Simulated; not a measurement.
# The gap of GeSe (Pnma): a ladder of methods and an error budget, part 2 of 3

Wanted: the gap of GeSe (Pnma) by functionals, hybrids and G0W0, carried to the basis limit, with what remains uncertain.

Density functionals, hybrids, G0W0, plane waves, PAW. Known limits of the many-body steps: not at the basis limit; no spin-orbit coupling; coarse k mesh.

So far. Step 5 (PBE+SOC): The gap stands −0.02 eV against PBE. Step 6 (HSE06): The gap stands +0.49 eV against PBE.

The database entry behind the starting cell differs from later determinations by our own check (about 0.3 % short), so it need not match the best structure at ambient conditions.

In doubt: the program warns that the response may not be converged on this k-mesh (step 8), which bears on dielectric and field responses; masses and optical values from hybrid runs of this build are listed as unsure (step 12), which bears on the screening that GW takes from such a start.

### Step 7. PBE0

PBE0 keeps its quarter of exact exchange at all distances, which suits crystals with ε∞ near 4 best.

This step: DFT, PBE0, plane waves, PAW.

File input.yaml:

```yaml
crystal:
  lattice:
    - [10.79, 0.0, 0.0]
    - [0.0, 3.82, 0.0]
    - [0.0, 0.0, 4.38]
  atoms:
    - { symbol: Ge, position: [0.121, 0.75, 0.894] }
    - { symbol: Ge, position: [0.621, 0.75, 0.606] }
    - { symbol: Ge, position: [0.379, 0.25, 0.394] }
    - { symbol: Ge, position: [0.879, 0.25, 0.106] }
    - { symbol: Se, position: [0.852, 0.75, 0.497] }
    - { symbol: Se, position: [0.352, 0.75, 0.003] }
    - { symbol: Se, position: [0.648, 0.25, 0.997] }
    - { symbol: Se, position: [0.148, 0.25, 0.503] }
kpoints:
  mp_grid: { grid: [2, 4, 4] }
  band_path:
    path:
      - [0.0, 0.0, 0.0]
      - [0.5, 0.0, 0.0]
      - [0.5, 0.5, 0.0]
      - [0.0, 0.5, 0.0]
      - [0.0, 0.0, 0.5]
      - [0.5, 0.0, 0.5]
      - [0.5, 0.5, 0.5]
      - [0.0, 0.5, 0.5]
      - [0.0, 0.0, 0.3333333333]
    npoints: 1
hamiltonian:
  xc: pbe0
scf:
  occupations: { method: fixed }
  n_extra_bands: 6
output:
  eigenvalues: true
```

Command:

```sh
$ dft run input.yaml --threads 3 --pin off --max-ram 92160MiB --backend cuda --events-out ev --progress --plain --runs-dir out --devices 1 --max-vram 13GiB  # rebuilt from the run's record
```

Numbers of over 12 decimals in the logs are rounded to 6 here.

What it wrote:

```text
[...]
GPUs: using 1 of 1 available (devices: 1).
[...]
GPU FFT provider: cuFFT
GPU libraries: cuBLAS 13.8.2, cuFFT 12.4.0, cuSOLVER 12.3.4
Crystal: 8 atoms, lattice volume = 180.534 Å³
Basis set: ecut = 420 eV, 3547 PW (Γ)
Bands: 66, of which v1, the nominal top of the filled ones, is band 60 counted from 1 (59 counted from 0)
Symmetry: 8 space group operations
[...]
k-points: 18 of 32
[...]
Fermi energy:    8.123394 eV
[...]
--- Band table (eV; the first three rows and the last of 18) ---
  k-point 0: bands = [... 56 lower, 6.6728, 6.9762, 7.2450, 8.1234, 10.0207, 12.1395, 12.2777, 12.3902, ... 2 higher]
  k-point 1: bands = [... 56 lower, 6.6199, 7.1425, 7.8582, 8.0343, 10.4704, 10.9661, 11.5691, 11.9448, ... 2 higher]
  k-point 2: bands = [... 56 lower, 7.2564, 7.2564, 7.9176, 7.9176, 10.7304, 10.7304, 11.5682, 11.5682, ... 2 higher]
  k-point 17: bands = [... 56 lower, 6.4953, 6.4953, 6.4953, 6.4953, 12.0757, 12.0757, 12.0757, 12.0757, ... 2 higher]
[key lines of the parts left out:]
Free energy (F): -39066.682358 eV
```

Elapsed: 47 s, on 1 × NVIDIA H100 80GB HBM3 (shared by 6 runs) with 3 threads of AMD EPYC 7R13 (Zen 3), shared host; peak memory 1.6 GiB.

Numbers from this step:

* gap: 1.712 eV
* valence top at: k = (0.000, 0.000, 0.333)
* conduction bottom at: Γ
* least direct gap: 1.897 eV

The gap stands +1.08 eV against PBE.

### Step 8. Dielectric tensor

ε∞ sets how strongly the crystal screens. Perturbation theory gives it with local fields and without a sum over empty bands.

This step: dielectric response by perturbation theory, PBE, plane waves, PAW.

input.yaml, as its differences from that of step 7:

```diff
@@ -15,21 +15,7 @@
 kpoints:
-  mp_grid: { grid: [2, 4, 4] }
-  band_path:
-    path:
-      - [0.0, 0.0, 0.0]
-      - [0.5, 0.0, 0.0]
-      - [0.5, 0.5, 0.0]
-      - [0.0, 0.5, 0.0]
-      - [0.0, 0.0, 0.5]
-      - [0.5, 0.0, 0.5]
-      - [0.5, 0.5, 0.5]
-      - [0.0, 0.5, 0.5]
-      - [0.0, 0.0, 0.3333333333]
-    npoints: 1
+  mp_grid: { grid: [2, 6, 6] }
 hamiltonian:
-  xc: pbe0
+  xc: pbe
 scf:
   occupations: { method: fixed }
-  n_extra_bands: 6
-output:
-  eigenvalues: true
+dielectric: {}
```

What it wrote:

```text
GPUs: using 1 of 1 available (devices: 1).
[...]
GPU FFT provider: cuFFT
GPU libraries: cuBLAS 13.8.2, cuFFT 12.4.0, cuSOLVER 12.3.4
Crystal: 8 atoms, lattice volume = 180.534 Å³
Basis set: ecut = 420 eV, 3547 PW (Γ), exchange–correlation on 160×60×60 points (8 copies of the dense FFT grid, shifted against one another)
Bands: 72, of which v1, the nominal top of the filled ones, is band 60 counted from 1 (59 counted from 0)
Symmetry: 8 space group operations
k-points: 40 of 72 (irreducible under 1 space group operation, time reversal used)
[...]
GPU buffer pool allocated for 72000 grid points (all kernels)
[...]
SCF iter   1: F=—  HF=-39057.913095 eV  |F-HF|=—  |Δ(HF+E_count)|=         —  Δρ=1.32e-3  dr2=3.71e-3  ethr=1.77e-3  ⟨swp⟩=4.8  Hψ=8674  notcnv=0  defer=382
[...]
SCF iter   9: F=-39057.912433 eV  HF=-39057.912433 eV  |F-HF|=6.55e-11  |Δ(HF+E_count)|=   1.45e-9  Δρ=1.63e-7  dr2=3.38e-11  ethr=1.00e-12  ⟨swp⟩=8.3  Hψ=11428  notcnv=0
SCF 1 converged in 9 iterations: F = -39057.912433 eV  dr2 = 3.38e-11
[...]
the response reads at least the filled bands of the reference SCF and the lowest empty band at each k-point, and that SCF's band table does not vouch for those bands. The notice of the band table in this run's record says why
[...]
Internal energy: -39057.912433 eV  (E = F + TS)
E sigma→0 (E₀):  -39057.912433 eV
Fermi energy:    8.894319 eV
[...]
--- Band table (eV; the first three rows and the last of 40) ---
  k-point 0: bands = [... 56 lower, 7.5562, 7.7846, 8.0652, 8.7973, 9.5305, 11.5433, 11.6338, 11.6556, ... 8 higher]
  k-point 1: bands = [... 56 lower, 7.5495, 7.5908, 8.2485, 8.7089, 9.6775, 10.9821, 11.5239, 11.6550, ... 8 higher]
  k-point 2: bands = [... 56 lower, 7.4027, 8.3459, 8.3940, 8.8943, 9.9987, 10.3011, 10.4964, 10.9717, ... 8 higher]
  k-point 39: bands = [... 56 lower, 7.3891, 7.3891, 7.3891, 7.3891, 11.4494, 11.4494, 11.4494, 11.4494, ... 8 higher]
--- Dielectric response (ions clamped): 3 representative field directions + reference, inside a basis on a mesh of 1008 k-points (Σ response iterations 18) ---
  ε∞ (high-frequency dielectric tensor):
       16.296642     0.000000     0.000000
        0.000000    18.634597    -0.000000
        0.000000    -0.000000    17.076547
  Born effective charges Z* (e; rows j = field, columns β = displacement):
    site 0:
         2.85054    0.00000   -0.05575
         0.00000    3.37353   -0.00000
         0.68796   -0.00000    2.73570
    site 1:
         2.85054    0.00000    0.05575
        -0.00000    3.37353   -0.00000
[...]
site 2:
[...]
site 3:
[...]
site 4:
[...]
site 5:
[...]
site 6:
[...]
-0.84906    0.00000   -2.73570
    site 7:
        -2.85054   -0.00000    0.62873
         0.00000   -3.37353    0.00000
         0.84906    0.00000   -2.73570
  Z* charge neutrality: 3.846e-2 e pre-enforcement
  solved inside a basis spanned on kpoints, on 6×14×12 k-points transformed towards the longest dipole, which do not settle them: ε∞ is read to err by 7.2e-1, Z* by 4.5e-1 e (field_mesh: kpoints solves on kpoints); Z* is corrected for what the basis lacks
[key lines of the parts left out:]
SCF converged after 9 iterations
Free energy (F): -39057.912433 eV
```

Wall time 2 min (1 × NVIDIA H100 80GB HBM3 (shared by 6 runs) with 3 threads); peak memory 7.2 GiB; 3.5 min of CPU time.

This step gave:

* stated error of ε∞: 0.72

One over ε∞ averages 0.06, well under the quarter of exact exchange in PBE0, which by this rule of thumb may open the gap too far, though a start with so narrow a gap overstates ε∞.

High-frequency dielectric tensor:

```
16.30  0.00  0.00
 0.00 18.63  0.00
 0.00  0.00 17.08
```

### Step 9. G0W0, 2×4×4 mesh, 176 empty bands, screening to 57 eV

Now the one-shot GW correction: screening in the RPA, then the self-energy of the levels asked for.

This step: G0W0 on PBE, plane waves, PAW.

input.yaml, as its differences from that of step 8:

```diff
@@ -15,3 +15,3 @@
 kpoints:
-  mp_grid: { grid: [2, 6, 6] }
+  mp_grid: { grid: [2, 4, 4] }
 hamiltonian:
@@ -20,2 +20,7 @@
   occupations: { method: fixed }
-dielectric: {}
+gw:
+  n_empty_bands: 176
+  ecut_chi: 57
+  qp_bands: [v2, c2]
+  qp_kpoints: band_edges
+  screening: { model: contour_deformation }
```

What it wrote:

```text
GPUs: using 1 of 1 available (devices: 1).
[...]
GPU FFT provider: cuFFT
GPU libraries: cuBLAS 13.8.2, cuFFT 12.4.0, cuSOLVER 12.3.4
Crystal: 8 atoms, lattice volume = 180.534 Å³
Basis set: ecut = 420 eV, 3547 PW (Γ)
Bands: 72, of which v1, the nominal top of the filled ones, is band 60 counted from 1 (59 counted from 0)
Symmetry: 8 space group operations
[...]
k-points: 18 of 32
[...]
1    62     10.4118    -9.4416    -3.3490   -13.1510  0.7717    10.7742    10.7722  root
[...]
15    59      7.2763   -15.5597     1.6935   -13.7629  0.7438     7.1727     7.1730  root
    15    60      7.2763   -15.5597     1.6935   -13.7629  0.7438     7.1727     7.1730  root
    15    61     10.3731    -9.3487    -3.3234   -12.9991  0.7695    10.7018    10.7001  root
    15    62     10.3731    -9.3487    -3.3234   -12.9991  0.7695    10.7018    10.7001  root
[key lines of the parts left out:]
SCF converged after 6 iterations
Free energy (F): -39057.959961 eV
Fermi energy:    8.793721 eV
```

Wall time 26 s (1 × NVIDIA H100 80GB HBM3 (shared by 6 runs) with 3 threads); peak memory 1.5 GiB.

Numbers from this step:

* bands summed: 236
* RPA ε∞ on this mesh (eigenvalues): 13.22, 14.19, 21.66
* plane waves in the screening matrix: 189
* G0W0 gap on the mesh: 0.9664 eV
* k of the valence top: 0, 0, 0
* k of the conduction bottom: 0, 0, 0
* starting gap on the mesh: 0.7349 eV
* least direct G0W0 gap on the computed points: 0.9664 eV

The gap on the mesh goes from 0.73 eV to 0.97 eV, a correction of +0.23 eV. Between the two edge states, bare exchange in place of the xc potential would open the gap by 4.85 eV, and correlation takes back 4.61 eV. The start differs from the 0.64 eV found before because this mesh misses an edge.

### Step 10. G0W0, 2×4×4 mesh, 498 empty bands, screening to 114 eV

Bands and screening cutoff are moved together, since each hides the error of the other.

input.yaml, as its differences from that of step 9:

```diff
@@ -21,4 +21,4 @@
 gw:
-  n_empty_bands: 176
-  ecut_chi: 57
+  n_empty_bands: 498
+  ecut_chi: 114
   qp_bands: [v2, c2]
```

What it wrote:

```text
GPUs: using 1 of 1 available (devices: 1).
[...]
GPU FFT provider: cuFFT
GPU libraries: cuBLAS 13.8.2, cuFFT 12.4.0, cuSOLVER 12.3.4
Crystal: 8 atoms, lattice volume = 180.534 Å³
Basis set: ecut = 420 eV, 3547 PW (Γ)
Bands: 72, of which v1, the nominal top of the filled ones, is band 60 counted from 1 (59 counted from 0)
Symmetry: 8 space group operations
[...]
k-points: 18 of 32
[...]
1    62     10.4118    -9.4416    -3.6533   -13.1510  0.7701    10.4679    10.4679  root
[...]
15    59      7.2763   -15.5597     1.3645   -13.7629  0.7418     6.8394     6.8440  root
    15    60      7.2763   -15.5597     1.3645   -13.7629  0.7418     6.8394     6.8440  root
    15    61     10.3731    -9.3487    -3.6209   -12.9991  0.7678    10.4026    10.4026  root
    15    62     10.3731    -9.3487    -3.6209   -12.9991  0.7678    10.4026    10.4026  root
[key lines of the parts left out:]
SCF converged after 6 iterations
Free energy (F): -39057.959961 eV
Fermi energy:    8.793721 eV
```

Run time: 43 s. Hardware: 1 × NVIDIA H100 80GB HBM3 (shared by 6 runs) with 3 threads; peak memory 2.6 GiB.

Numbers from this step:

| Property | Result |
| --- | --- |
| bands summed | 558 |
| RPA ε∞ on this mesh (eigenvalues) | 13.16, 14.10, 21.59 |
| plane waves in the screening matrix | 507 |
| G0W0 gap on the mesh | 1.098 eV |
| k of the valence top | 0, 0, 0 |
| k of the conduction bottom | 0, 0, 0 |
| starting gap on the mesh | 0.7349 eV |
| least direct G0W0 gap on the computed points | 1.098 eV |

Against the run with 2×4×4 mesh, 176 empty bands, screening to 57 eV, the gap moves by +0.13 eV.

### Step 11. G0W0, 2×4×4 mesh, 1073 empty bands, screening to 190 eV

input.yaml, as its differences from that of step 10:

```diff
@@ -21,4 +21,4 @@
 gw:
-  n_empty_bands: 498
-  ecut_chi: 114
+  n_empty_bands: 1073
+  ecut_chi: 190.0
   qp_bands: [v2, c2]
```

What it wrote:

```text
GPUs: using 1 of 1 available (devices: 1).
[...]
GPU FFT provider: cuFFT
GPU libraries: cuBLAS 13.8.2, cuFFT 12.4.0, cuSOLVER 12.3.4
Crystal: 8 atoms, lattice volume = 180.534 Å³
Basis set: ecut = 420 eV, 3547 PW (Γ)
Bands: 72, of which v1, the nominal top of the filled ones, is band 60 counted from 1 (59 counted from 0)
Symmetry: 8 space group operations
[...]
k-points: 18 of 32
[...]
GPU buffer pool allocated for 60750 grid points (all kernels)
[...]
SCF iter   1: F=—  HF=-39057.960856 eV  |F-HF|=—  |Δ(HF+E_count)|=         —  Δρ=1.20e-3  dr2=2.92e-3  ethr=1.77e-3  ⟨swp⟩=4.7  Hψ=3907  notcnv=0  defer=169
[...]
SCF iter   6: F=-39057.959961 eV  HF=-39057.959961 eV  |F-HF|=2.80e-8  |Δ(HF+E_count)|=   6.91e-7  Δρ=8.03e-6  dr2=8.71e-8  ethr=8.33e-11  ⟨swp⟩=8.4  Hψ=4827  notcnv=0
SCF 1 converged in 6 iterations: F = -39057.959961 eV  dr2 = 8.71e-8
[...]
G₀W₀ screening: q 1/18
[... further progress lines ...]
SCF converged after 6 iterations
Free energy (F): -39057.959961 eV
[...]
Internal energy: -39057.959961 eV  (E = F + TS)
E sigma→0 (E₀):  -39057.959961 eV
Fermi energy:    8.793721 eV
[...]
--- Band table (eV; the first three rows and the last of 18) ---
  k-point 0: bands = [... 56 lower, 7.5557, 7.7794, 8.0614, 8.7937, 9.5286, 11.5444, 11.6368, 11.6587, ... 8 higher]
  k-point 1: bands = [... 56 lower, 7.5078, 7.8733, 8.5459, 8.6624, 9.9320, 10.4118, 10.9888, 11.2972, ... 8 higher]
  k-point 2: bands = [... 56 lower, 7.8805, 7.8805, 8.4950, 8.4950, 10.2372, 10.2372, 10.9857, 10.9857, ... 8 higher]
  k-point 17: bands = [... 56 lower, 7.3853, 7.3853, 7.3853, 7.3853, 11.4481, 11.4481, 11.4481, 11.4481, ... 8 higher]
[...]
0    59      8.0614   -16.3148     1.3420   -14.3697  0.7442     7.4496     7.4584  root
     0    60      8.7937   -16.4935     0.8449   -15.0888  0.7540     8.2286     8.2339  root
     0    61      9.5286    -8.6635    -3.5685   -12.1042  0.7722     9.4010     9.4008  root
     0    62     11.5444    -7.9055    -4.1371   -11.9070  0.7630    11.4091    11.4087  root
     1    59      8.5459   -16.6621     0.9178   -15.1857  0.7527     7.9816     7.9872  root
     1    60      8.6624   -16.4026     0.7253   -15.1380  0.7538     8.1182     8.1230  root
     1    61      9.9320    -8.7047    -3.7103   -12.3092  0.7703     9.8263     9.8261  root
     1    62     10.4118    -9.4416    -3.7959   -13.1510  0.7701    10.3254    10.3253  root
     2    59      8.4950   -15.7455     0.4642   -14.7829  0.7575     7.9926     7.9966  root
     2    60      8.4950   -15.7455     0.4642   -14.7829  0.7575     7.9926     7.9966  root
     2    61     10.2372    -9.9019    -3.5551   -13.3262  0.7689    10.1066    10.1063  root
     2    62     10.2372    -9.9019    -3.5551   -13.3262  0.7689    10.1066    10.1063  root
     3    59      8.1167   -15.9068     1.0626   -14.2558  0.7484     7.5205     7.5283  root
     3    60      8.3110   -16.2172     0.8108   -14.8399  0.7524     7.7387     7.7446  root
     3    61      9.9791    -8.6696    -3.7931   -12.3645  0.7705     9.8811     9.8809  root
     3    62     10.0534    -8.7983    -3.6705   -12.3538  0.7706     9.9385     9.9383  root
     4    59      7.8430   -15.9948     1.1983   -14.2072  0.7446     7.2457     7.2536  root
     4    60      8.1966   -16.0771     0.9810   -14.5216  0.7504     7.6153     7.6220  root
     4    61      9.8972    -9.3882    -3.6856   -12.9832  0.7717     9.8066     9.8065  root
     4    62     10.5394    -8.6175    -3.8741   -12.3966  0.7662    10.4445    10.4443  root
     6    59      7.6635   -16.1561     1.1725   -14.4002  0.7456     7.0723     7.0801  root
     6    60      7.6635   -16.1561     1.1725   -14.4002  0.7456     7.0723     7.0801  root
     6    61     10.0309    -8.3360    -3.6714   -11.8729  0.7721     9.8966     9.8963  root
     6    62     10.0309    -8.3360    -3.6714   -11.8729  0.7721     9.8966     9.8963  root
[...]
12    59      8.3858   -16.4782     0.9745   -14.9255  0.7518     7.8013     7.8076  root
    12    60      8.3858   -16.4782     0.9745   -14.9255  0.7518     7.8013     7.8076  root
    12    61     10.4242    -9.1919    -3.7722   -12.8593  0.7665    10.3196    10.3194  root
    12    62     10.4242    -9.1919    -3.7722   -12.8593  0.7665    10.3196    10.3194  root
    15    59      7.2763   -15.5597     1.2135   -13.7629  0.7418     6.6841     6.6930  root
    15    60      7.2763   -15.5597     1.2135   -13.7629  0.7418     6.6841     6.6930  root
    15    61     10.3731    -9.3487    -3.7604   -12.9991  0.7678    10.2633    10.2631  root
    15    62     10.3731    -9.3487    -3.7604   -12.9991  0.7678    10.2633    10.2631  root
```

Elapsed: 2.6 min, on 1 × NVIDIA H100 80GB HBM3 (shared by 6 runs) with 3 threads; peak memory 5.8 GiB.

Numbers from this step:

```yaml
bands_summed: 1133
rpa_eps_infinity_on_this_mesh_eigenvalues: 13.15, 14.09, 21.59
plane_waves_in_the_screening_matrix: 1077
q_points_in_the_mesh: 32
g0w0_gap_on_the_mesh: 1.167 eV
k_of_the_valence_top: 0, 0, 0
k_of_the_conduction_bottom: 0, 0, 0
starting_gap_on_the_mesh: 0.7349 eV
z_at_the_valence_top: 0.7540
z_at_the_conduction_bottom: 0.7722
least_direct_g0w0_gap_on_the_computed_points: 1.167 eV
```

Against the run with 2×4×4 mesh, 498 empty bands, screening to 114 eV, the gap moves by +0.07 eV.

Limits: finite bands, cutoff and mesh; no spin-orbit coupling; coarse k mesh. v1 is the top filled band, c1 the lowest empty one. The levels before and after the correction (eV, zero at the valence-band top of each column):

|  | conduction bottom | valence top |
| --- | --- | --- |
| Kohn-Sham | 0.73 | 0.00 |
| G0W0 | 1.17 | 0.00 |

|  | level | occupation | energy (eV) |
| --- | --- | --- | --- |
| Kohn-Sham | Γ v2 | 2 | -0.732 |
| Kohn-Sham | Γ v1 | 2 | 0.000 |
| Kohn-Sham | Γ c1 | 0 | 0.735 |
| Kohn-Sham | Γ c2 | 0 | 2.751 |
| G0W0 | Γ v2 | 2 | -0.776 |
| G0W0 | Γ v1 | 2 | 0.000 |
| G0W0 | Γ c1 | 0 | 1.167 |
| G0W0 | Γ c2 | 0 | 3.175 |

The parts of the quasiparticle energy at the two band edges (eV; QP = start + Σx + Σc − Vxc):

| run | edge | start | Σx | Σc | Vxc | Z | QP |
| --- | --- | --- | --- | --- | --- | --- | --- |
| 236 bands | valence top | 8.79 | -16.49 | 1.43 | -15.09 | 0.76 | 8.82 |
| 236 bands | conduction bottom | 9.53 | -8.66 | -3.18 | -12.10 | 0.77 | 9.79 |
| 558 bands | valence top | 8.79 | -16.49 | 1.03 | -15.09 | 0.75 | 8.42 |
| 558 bands | conduction bottom | 9.53 | -8.66 | -3.45 | -12.10 | 0.77 | 9.52 |
| 1133 bands | valence top | 8.79 | -16.49 | 0.84 | -15.09 | 0.75 | 8.23 |
| 1133 bands | conduction bottom | 9.53 | -8.66 | -3.57 | -12.10 | 0.77 | 9.40 |

### Step 12. G0W0@HSE06, 2×4×4 mesh, 1073 empty bands, screening to 190 eV

The same correction from a different start measures what one shot leaves open.

This step: G0W0 on HSE06, plane waves, PAW.

input.yaml, as its differences from that of step 11:

```diff
@@ -17,3 +17,3 @@
 hamiltonian:
-  xc: pbe
+  xc: hse06
 scf:
```

What it wrote:

```text
GPUs: using 1 of 1 available (devices: 1).
[...]
GPU FFT provider: cuFFT
GPU libraries: cuBLAS 13.8.2, cuFFT 12.4.0, cuSOLVER 12.3.4
Crystal: 8 atoms, lattice volume = 180.534 Å³
Basis set: ecut = 420 eV, 3547 PW (Γ)
Bands: 72, of which v1, the nominal top of the filled ones, is band 60 counted from 1 (59 counted from 0)
Symmetry: 8 space group operations
[...]
k-points: 18 of 32
[...]
1    61     10.1461    -8.3999    -3.6779   -11.8864  0.7938     9.9551     9.9547  root
     1    62     10.6622    -9.1153    -3.8063   -12.7328  0.7935    10.4738    10.4735  root
[...]
15    59      6.8213   -15.5296     1.1201   -14.1229  0.7693     6.5336     6.5348  root
    15    60      6.8213   -15.5296     1.1201   -14.1229  0.7693     6.5336     6.5348  root
    15    61     10.5956    -8.9540    -3.7297   -12.4853  0.7915    10.3977    10.3973  root
    15    62     10.5956    -8.9540    -3.7297   -12.4853  0.7915    10.3977    10.3973  root
[key lines of the parts left out:]
Free energy (F): -39066.972655 eV
Fermi energy:    8.459093 eV
```

Wall time 7.8 min (1 × NVIDIA H100 80GB HBM3 (shared by 6 runs) with 3 threads); peak memory 6 GiB.

Numbers from this step:

| Quantity | Value |
| --- | --- |
| bands summed | 1133 |
| RPA ε∞ on this mesh (eigenvalues) | 10.47, 11.06, 14.14 |
| plane waves in the screening matrix | 1077 |
| G0W0 gap on the mesh | 1.368 eV |
| k of the valence top | 0, 0, 0 |
| k of the conduction bottom | 0, 0, 0 |
| starting gap on the mesh | 1.244 eV |
| least direct G0W0 gap on the computed points | 1.368 eV |

Against the run with 2×4×4 mesh, 1073 empty bands, screening to 190 eV on PBE, the gap moves by +0.20 eV, while the start moved by +0.51 eV.

(Part 2 of 3 ends here.)

[Paths, hosts, dates, memory and timing lines, banners, echoed tables and standing remarks are left out of the program output.]

[Logs are printed without paths, hosts, clocks, repeated set-up lines and the standing remarks that a program may print on its own settings, such as how far it seeks lower states.]

[Runs of the session that timed out or met a known fault of the program may be left out.]

[Cells called generated may have been cut or substituted from an entry of the Crystallography Open Database or the Materials Project.]

[Hosts, paths, dates, database ids (printed as entryN), source tags and the programs' standing remarks are cut or masked in the printed files.]
